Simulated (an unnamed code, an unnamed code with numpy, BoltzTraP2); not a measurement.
# LiLuO2: band edges, effective masses and transport, part 3 of 4

How do electrons and holes move in LiLuO2? Find the band edges, their curvature and the transport coefficients against doping.

unnamed code; DFT PBEsol, scalar-relativistic, plane waves, PAW.

So far, gap on the ground-state mesh (eV): step 2 (a first look on a coarse mesh) 4.20; step 3 (relaxing cell and atoms, k-mesh 9×9×9, smearing width 0.02 eV) 4.13. The relaxed cell has a = 3.250, c = 14.897 Å (conventional setting).

### Step 6. Effective masses

Central differences along 13 directions give the curvature at each extremum. Two step lengths are used, which the caption names.

Contents of input.yaml:

```yaml
crystal:
  lattice:
    - [1.6251243478, 0.9382659797, 4.9658332731]
    - [-1.6251243478, 0.9382659797, 4.9658332731]
    - [0.0, -1.8765319593, 4.9658332731]
  atoms:
    - { symbol: Li, position: [1.0, 0.0, 0.0] }
    - { symbol: Lu, position: [0.5, 0.5, 0.5] }
    - { symbol: O, position: [0.2453659093, 0.2453659093, 0.2453659093] }
    - { symbol: O, position: [0.7546340907, 0.7546340907, 0.7546340907] }
kpoints:
  mp_grid: { grid: [9, 9, 9] }
hamiltonian:
  xc: pbesol
scf:
  occupations: { method: gaussian, width: 0.01 }
  n_extra_bands: 10
output:
  eigenvalues: true
  eigenstates:
    kpoints:
      - [0.0, -0.5, -0.5]
      - [0.002069173, -0.502069173, -0.5]
      - [0.001194637, -0.498805363, -0.502389275]
      - [0.006322695, -0.493677305, -0.493677305]
      - [0.002307862, -0.50061839, -0.501689472]
      - [0.00061839, -0.502307862, -0.498310528]
      - [0.005933947, -0.496992305, -0.495529179]
      - [-0.003007695, -0.505933947, -0.504470821]
      [... 204 more points cut here ...]
checkpoint:
  read: start.run
  write: ck
  compress: false
  write_wavefunctions: false
  write_every: 100000
```

Run with:

```console
$ dft run input.yaml --threads 2 --pin off --max-ram 5120MiB --backend cpu --events-out ev --progress --plain --runs-dir out
```

Numbers of over 12 decimals in the logs are rounded to 6 here.

The program printed:

```text
[...]
Crystal: 4 atoms, lattice volume = 45.431 Å³
Basis set: ecut = 420 eV, 887 PW (Γ), FFT grids on a1−a3, a2−a3, a3
Bands: 30, of which v1, the nominal top of the filled ones, is band 20 counted from 1 (19 counted from 0)
Symmetry: 12 space group operations
[...]
k-points: 85 of 729
[...]
SCF iter   2: F=-15942.753535 eV  HF=-15942.753535 eV  |F-HF|=1.09e-9  |Δ(HF+E_count)|=   1.51e-6  Δρ=1.45e-6  dr2=6.74e-10  ethr=1.41e-12  ⟨swp⟩=8.9  Hψ=14978  notcnv=0
SCF 1 converged in 2 iterations: F = -15942.753535 eV  dr2 = 6.74e-10
[...]
SCF converged after 2 iterations
Free energy (F): -15942.753535 eV
[...]
Internal energy: -15942.753535 eV  (E = F + TS)
E sigma→0 (E₀):  -15942.753535 eV
Fermi energy:    12.100124 eV
[...]
--- Band table (eV; the first three rows and the last of 85) ---
  k-point 0: bands = [... 16 lower, 8.3434, 9.9435, 9.9435, 10.0353, 14.4789, 16.3893, 16.3893, 17.2009, ... 6 higher]
  k-point 1: bands = [... 16 lower, 8.3706, 9.5391, 9.8159, 10.0055, 15.0116, 15.9174, 16.6765, 17.1790, ... 6 higher]
  k-point 2: bands = [... 16 lower, 8.4185, 8.8467, 9.5845, 9.7910, 15.2662, 16.2468, 17.2284, 17.4264, ... 6 higher]
  k-point 84: bands = [... 16 lower, 8.3767, 9.2990, 9.5102, 9.7240, 15.6118, 16.0890, 16.7342, 16.9833, ... 6 higher]
```

Elapsed: 7.3 s, on 2 threads of Arm Neoverse V2, shared host; peak memory 0.39 GiB; 14 s of CPU time.

This step gave:

```yaml
gap: 4.070 eV
least_direct_gap_at_the_extrema: 4.444 eV
```

Principal masses from central differences at 0.008 and 0.03 1/Å; none where several bands meet, where no mass tensor could be fitted or where the gap at the point is too small for a parabola. Band extrema:

```
      band  point  k1    k2    k3  valleys in the zone  degeneracy  E - E_VBM (eV)  direct gap there (eV)  m1 (m_e)  m2 (m_e)  m3 (m_e)  DOS mass of one valley (m_e)  conductivity mass (m_e)  non-parabolicity (1/eV)
conduction      F   0  -0.5  -0.5                    3           1            4.07                  4.626     0.469     0.759      1.55                          0.82                    0.732                        -
conduction      Γ   0     0     0                    1           1           4.444                  4.444     0.391     0.391     0.626                         0.457                    0.447                        -
   valence      Γ   0     0     0                    1           1               0                  4.444         -         -         -                             -                        -                        -
   valence      L   0     0  -0.5                    3           1         -0.4977                   5.12     0.534      2.21      8.91                          2.19                     1.23                        -
```

Cartesian directions of the cell; blank where a level close by bends the branch within the step. Directional masses, by row:

```
      band  point  branch from the edge  offset from the edge (eV)  m along 100 (m_e)  m along 010 (m_e)  m along 001 (m_e)  m along 110 (m_e)  m along 101 (m_e)  m along 011 (m_e)  m along 111 (m_e)
conduction      F                     1                          0              0.808              0.547              0.976              0.983               1.19              0.789                1.4
conduction      Γ                     1                          0              0.391              0.391              0.627              0.391              0.481              0.481              0.447
   valence      Γ                     1                          0                  -                  -              0.427                  -                  -                  -                  -
   valence      Γ                     2                     0.0918               1.64               1.64                5.7               1.68               2.84               4.21               1.84
   valence      Γ                     3                     0.0918              0.351              0.365                5.7              0.371               0.87              0.571              0.581
   valence      L                     1                          0              0.533               5.12               2.69              0.969              0.892               2.32                1.1
```

Band alignment, in eV, zero at the valence-band maximum:

```
              energy (eV)
conduction F         4.07
conduction Γ         4.44
   valence Γ         0.00
   valence Γ        -0.09
   valence Γ        -0.09
   valence L        -0.50
```

The refined gap is 4.070 eV, 59 meV under the value on the ground-state mesh, which misses an extremum. Spin–orbit coupling is left out, and with these heavy atoms it can move the edges and change the masses.

### Step 7. Boltzmann transport at constant relaxation time

Boltzmann transport with one relaxation time: doping only moves the chemical potential, and τ drops out of the Seebeck and Hall coefficients.

This step: DFT PBEsol, scalar-relativistic, plane waves, PAW (unnamed code with numpy post-processing).

This step gave:

| Property | Result |
| --- | --- |
| hole density-of-states mass at 300 K | 5.69 m_e, all valleys |
| electron density-of-states mass at 300 K | 1.73 m_e, all valleys; rough where light |
| gap used | 4.070 eV |

Rigid bands, constant relaxation time; rows that the mesh does not resolve are left out; y agrees with x. Transport, by row, the first 40 of 48 rows:

```
T (K)  doping (cm^-3, + holes)  mu - E_VBM (eV)  S x (uV/K)  S z (uV/K)  sigma/tau x (1/(Ω m s))  sigma/tau z (1/(Ω m s))  kappa_e/tau x (W/(m K s))  kappa_e/tau z (W/(m K s))  S² sigma/tau x (W/(m K² s))  S² sigma/tau z (W/(m K² s))  R_H, B along z (cm³/C)  Lorenz number (1e-8 V²/K²)  conductivity mass (m_e)  minority/majority carriers  mean S with tau ~ 1/DOS (uV/K)
  300                 -1.00e21            4.268       -55.7         -48                  3.98e19                  2.22e19                    2.80e14                    1.52e14                      1.23e11                      5.12e10                -0.00514                        2.33                     0.83                    6.90e-73                             -31
  300                 -3.00e20            4.156      -107.3      -102.7                  1.24e19                  7.56e18                    8.04e13                    4.71e13                      1.43e11                      7.98e10                 -0.0174                        2.14                    0.782                    1.70e-70                           -72.2
  300                 -1.00e20              4.1      -179.1      -175.6                  4.24e18                  2.63e18                    2.53e13                    1.51e13                      1.36e11                      8.11e10                 -0.0522                        1.97                    0.761                    4.50e-69                          -136.9
  300                 -3.00e19            4.058      -273.4      -270.4                  1.28e18                  8.02e17                    7.33e12                    4.41e12                      9.61e10                      5.87e10                  -0.173                        1.88                    0.752                    7.60e-68                          -227.3
  300                 -1.00e19            4.027      -365.3      -362.4                  4.30e17                  2.69e17                    2.41e12                    1.45e12                      5.73e10                      3.53e10                   -0.52                        1.86                    0.749                    7.70e-67                          -317.7
  300                 -3.00e18            3.994        -468      -465.2                  1.29e17                  8.07e16                    7.20e11                    4.34e11                      2.83e10                      1.75e10                   -1.73                        1.84                    0.748                    8.90e-66                          -419.9
  300                 -1.00e18            3.966      -562.4      -559.6                  4.30e16                  2.69e16                    2.40e11                    1.45e11                      1.36e10                       8.43e9                   -5.19                        1.84                    0.748                    8.10e-65                          -514.1
  300                 -1.00e17            3.906      -760.7      -757.8                  4.30e15                  2.69e15                    2.40e10                    1.45e10                       2.49e9                       1.55e9                   -51.9                        1.84                    0.748                    8.20e-63                          -712.3
  300                  1.00e17           0.2103       921.5       853.3                  6.39e14                  2.42e15                     4.53e9                     9.32e9                       5.43e8                       1.76e9                    81.4                        1.66                     2.28                    8.20e-63                           850.2
  300                  1.00e18           0.1507       723.1       654.9                  6.40e15                  2.42e16                    4.54e10                    9.32e10                       3.34e9                      1.04e10                    8.14                        1.66                     2.29                    8.20e-65                           651.8
  300                  3.00e18           0.1222       628.4       560.2                  1.92e16                  7.26e16                    1.36e11                    2.80e11                       7.58e9                      2.28e10                    2.71                        1.66                     2.29                    9.10e-66                           557.1
  300                  1.00e19           0.0909       524.8       456.5                  6.42e16                  2.42e17                    4.56e11                    9.35e11                      1.77e10                      5.03e10                   0.814                        1.66                     2.29                    8.10e-67                           453.3
  300                  3.00e19           0.0617       430.3       361.8                  1.94e17                  7.22e17                    1.38e12                    2.82e12                      3.59e10                      9.45e10                   0.271                        1.68                     2.29                    8.70e-68                           358.5
  300                  1.00e20           0.0278       327.3       258.3                  6.63e17                  2.37e18                    4.79e12                    9.57e12                      7.10e10                      1.58e11                  0.0814                        1.73                     2.29                    7.00e-69                           254.4
  300                  3.00e20          -0.0087         236       165.2                  2.14e18                  6.75e18                    1.59e13                    3.00e13                      1.19e11                      1.84e11                  0.0272                        1.87                      2.3                    5.70e-70                           159.2
  300                  1.00e21          -0.0684       152.2        76.8                  8.76e18                  1.82e19                    6.75e13                    1.03e14                      2.03e11                      1.08e11                  0.0086                        2.22                     2.36                    1.70e-71                            62.4
  600                 -1.00e21            4.255      -106.1         -90                  3.95e19                  2.11e19                    5.27e14                    2.50e14                      4.44e11                      1.71e11                -0.00512                        2.17                    0.845                    1.50e-36                             -63
  600                 -3.00e20            4.131      -181.3      -169.4                  1.22e19                  7.07e18                    1.50e14                    7.68e13                      4.01e11                      2.03e11                 -0.0173                           2                    0.807                    5.40e-35                          -132.3
  600                 -1.00e20            4.054      -265.8      -255.4                  4.11e18                  2.44e18                    4.86e13                    2.54e13                      2.91e11                      1.59e11                  -0.052                        1.92                    0.793                    7.10e-34                          -213.8
  600                 -3.00e19            3.985      -365.8      -355.9                  1.24e18                  7.40e17                    1.44e13                    7.57e12                      1.66e11                      9.37e10                  -0.173                        1.88                    0.787                    9.10e-33                          -312.4
  600                 -1.00e19            3.926      -459.3      -449.6                  4.14e17                  2.48e17                    4.78e12                    2.52e12                      8.74e10                      5.00e10                   -0.52                        1.87                    0.786                    8.50e-32                          -405.6
  600                 -3.00e18            3.863      -562.7        -553                  1.24e17                  7.44e16                    1.43e12                    7.54e11                      3.94e10                      2.27e10                   -1.73                        1.87                    0.785                    9.60e-31                          -508.8
  600                 -1.00e18            3.806      -657.2      -647.6                  4.14e16                  2.48e16                    4.77e11                    2.51e11                      1.79e10                      1.04e10                    -5.2                        1.87                    0.785                    8.70e-30                          -603.3
  600                 -1.00e17            3.687      -855.6      -845.9                  4.14e15                  2.48e15                    4.77e10                    2.51e10                       3.03e9                       1.77e9                     -52                        1.87                    0.785                    8.70e-28                          -801.6
  600                  1.00e17           0.4651        1024         927                  9.13e14                  1.73e15                    1.22e10                    1.39e10                       9.57e8                       1.49e9                    92.2                        1.79                     2.37                    8.70e-28                           915.8
  600                  1.00e18            0.346       825.6       728.6                  9.13e15                  1.73e16                    1.22e11                    1.39e11                       6.22e9                       9.20e9                    9.22                        1.79                     2.38                    8.70e-30                           717.4
  600                  3.00e18           0.2892       730.9         634                  2.74e16                  5.20e16                    3.65e11                    4.18e11                      1.46e10                      2.09e10                    3.07                        1.79                     2.38                    9.70e-31                           622.7
  600                  1.00e19           0.2267       627.2       530.3                  9.14e16                  1.73e17                    1.22e12                    1.39e12                      3.60e10                      4.87e10                   0.922                        1.79                     2.38                    8.70e-32                             519
  600                  3.00e19           0.1694       532.7       435.8                  2.75e17                  5.17e17                    3.66e12                    4.18e12                      7.81e10                      9.82e10                   0.307                         1.8                     2.38                    9.50e-33                           424.5
  600                  1.00e20           0.1052       429.3       332.8                  9.27e17                  1.70e18                    1.23e13                    1.40e13                      1.71e11                      1.88e11                   0.092                        1.81                     2.38                    8.30e-34                           321.2
  600                  3.00e20           0.0431       335.9       240.6                  2.86e18                  4.89e18                    3.76e13                    4.20e13                      3.23e11                      2.83e11                  0.0306                        1.84                     2.39                    8.30e-35                           228.2
  600                  1.00e21          -0.0367       236.4         147                  1.04e19                  1.41e19                    1.31e14                    1.38e14                      5.81e11                      3.05e11                 0.00911                        1.91                     2.42                    5.30e-36                           133.2
  900                 -1.00e21            4.233      -149.3      -122.9                  3.89e19                  1.95e19                    7.66e14                    3.02e14                      8.67e11                      2.95e11                 -0.0051                        2.09                    0.868                    3.00e-24                           -92.4
  900                 -3.00e20            4.089      -234.3      -212.7                  1.19e19                  6.48e18                    2.22e14                    9.40e13                      6.56e11                      2.93e11                 -0.0172                        1.97                    0.835                    6.30e-23                          -175.2
  900                 -1.00e20            3.988      -322.8      -302.7                  4.01e18                  2.22e18                    7.29e13                    3.15e13                      4.18e11                      2.04e11                 -0.0516                        1.92                    0.824                    7.00e-22                          -262.5
  900                 -3.00e19            3.889      -424.3      -404.8                  1.21e18                  6.75e17                    2.17e13                    9.45e12                      2.18e11                      1.11e11                  -0.172                         1.9                    0.821                    8.30e-21                          -363.5
  900                 -1.00e19            3.803      -518.3        -499                  4.03e17                  2.26e17                    7.23e12                    3.15e12                      1.08e11                      5.62e10                  -0.517                         1.9                    0.819                    7.70e-20                          -457.4
  900                 -3.00e18            3.709      -621.9      -602.5                  1.21e17                  6.77e16                    2.17e12                    9.45e11                      4.68e10                      2.46e10                   -1.72                        1.89                    0.819                    8.60e-19                          -560.9
  900                 -1.00e18            3.623      -716.5      -697.2                  4.03e16                  2.26e16                    7.23e11                    3.15e11                      2.07e10                      1.10e10                   -5.17                        1.89                    0.819                    7.70e-18                          -655.4
  900                 -1.00e17            3.445      -914.9      -895.6                  4.03e15                  2.26e15                    7.22e10                    3.15e10                       3.38e9                       1.81e9                   -51.7                        1.89                    0.819                    7.80e-16                          -853.8
```

[end of part 3 of 4]

[Launcher and loader lines and one remark on files are left out of these logs.]

[Logs are printed without paths, hosts, clocks, repeated set-up lines and the standing remarks that a program may print on its own settings, such as how far it seeks lower states.]

[Hosts, paths, dates, database ids (printed as entryN), source tags and the programs' standing remarks are cut or masked in the printed files.]
